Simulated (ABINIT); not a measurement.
Records of electronic-structure calculations.

```cif
data_ba
_symmetry_space_group_name_H-M 'Im-3m'
_symmetry_Int_Tables_number 229
_cell_length_a 4.8909
_cell_length_b 4.8909
_cell_length_c 4.8909
_cell_angle_alpha 90.000
_cell_angle_beta 90.000
_cell_angle_gamma 90.000
_cell_volume 117.00
loop_
_atom_site_label
_atom_site_type_symbol
_atom_site_symmetry_multiplicity
_atom_site_Wyckoff_symbol
_atom_site_fract_x
_atom_site_fract_y
_atom_site_fract_z
_atom_site_occupancy
Ba1 Ba 2 a 0.00000 0.00000 0.00000 1
_calc_subject 'Barium (Im-3m): electron-phonon coupling'
_calc_method 'DFT PBEsol, scalar-relativistic, plane waves, PseudoDojo norm-conserving pseudopotentials'
_calc_program 'ABINIT 10.8.3'
_calc_settings_of_one_run 'cutoff 21.5 Ha, 8×8×8 k-mesh, nonlocal form Legendre, Gaussian occupations, smearing width 0.01 Ha, tolvrs 1.00e-10, 4×4×4 q-mesh'
_calc_notes 'The database entry behind the starting cell differs from later determinations by our own check (0.1 to 0.3 % short, probably kX units). The program’s warnings: ASR/=0 not allowed with q/=0 => ASR reset to 0 locally 
. These are harmonic frequencies at zero temperature: anharmonic shifts and linewidths and thermal expansion are left out. Spin-orbit coupling is left out, which can matter for the heavy elements here. In a metal the frequencies hang on the k mesh and the smearing, most of all near Kohn anomalies.'
_calc_space_group_after_relaxation 'Im-3m'
_calc_volume_per_atom '58.5 Å³'
_calc_q_mesh '4×4×4'
_calc_lowest_mode_on_the_q_mesh_acoustic_ones_at_the_zone_centre_apart '17.9 cm⁻¹'
_calc_zero_point_energy_per_atom '9.61 meV'
_calc_heat_capacity_at_300_k '24.8 J/(mol atoms K)'
_calc_vibrational_entropy_at_300_k '61.5 J/(mol atoms K)'
_calc_electron_phonon_coupling_constant '0.321'
_calc_logarithmic_mean_frequency_weighted_by_the_coupling '55.7 K'
_calc_density_of_states_at_the_fermi_level '1.19 states/eV/cell'
_calc_imaginary_modes_on_the_q_mesh 'none'
```

Wall times in the study that this comes from, which may hold more runs than are used here (ABINIT, PBEsol, Ba, 1 atom), on shared hosts:

| run | k-mesh | cutoff | q-mesh | hardware | runs | wall time |
| --- | --- | --- | --- | --- | --- | --- |
| single point | 6×6×6 | 21.5 Ha | – | 4 MPI ranks of AMD EPYC 9R14 (Zen 4) | 1 | 3.5 s |
| relax cell and atoms | 8×8×8 | 28 Ha | – | 4 MPI ranks of AMD EPYC 9R14 (Zen 4) | 1 | 29 s |
| single point | 8×8×8 | 21.5 Ha | – | 4 MPI ranks of AMD EPYC 9R14 (Zen 4) | 1 | 6.2 s |
| zone-centre linear response | 8×8×8 | 21.5 Ha | – | 4 MPI ranks of AMD EPYC 9R14 (Zen 4) | 1 | 9.5 s |
| phonons by linear response | 8×8×8 | 21.5 Ha | 4×4×4 | 4 MPI ranks of AMD EPYC 9R14 (Zen 4) | 1 | 8.3 min |
| phonon dispersion | 8×8×8 | 21.5 Ha | 4×4×4 | 1 thread of AMD EPYC 9R14 (Zen 4) | 1 | 0.76 s |
| phonon density of states | 8×8×8 | 21.5 Ha | 4×4×4 | 1 thread of AMD EPYC 9R14 (Zen 4) | 1 | 0.79 s |
| non-self-consistent bands | 16×16×16 | 21.5 Ha | – | 4 MPI ranks of AMD EPYC 9R14 (Zen 4) | 1 | 13 s |
| electron-phonon coupling | 16×16×16 | 21.5 Ha | 4×4×4 | 4 MPI ranks of AMD EPYC 9R14 (Zen 4) | 3 | 31 s to 1.7 min each |

Each time is that of one step. Some steps read the files of earlier runs, which need not all be listed here.

[Host names and launcher messages were left out of these logs when they were recorded.]

[Logs are printed without paths, hosts, clocks, repeated set-up lines and the standing remarks that a program may print on its own settings, such as how far it seeks lower states.]

[Hosts, paths, dates, database ids (printed as entryN), source tags and the programs' standing remarks are cut or masked in the printed files.]
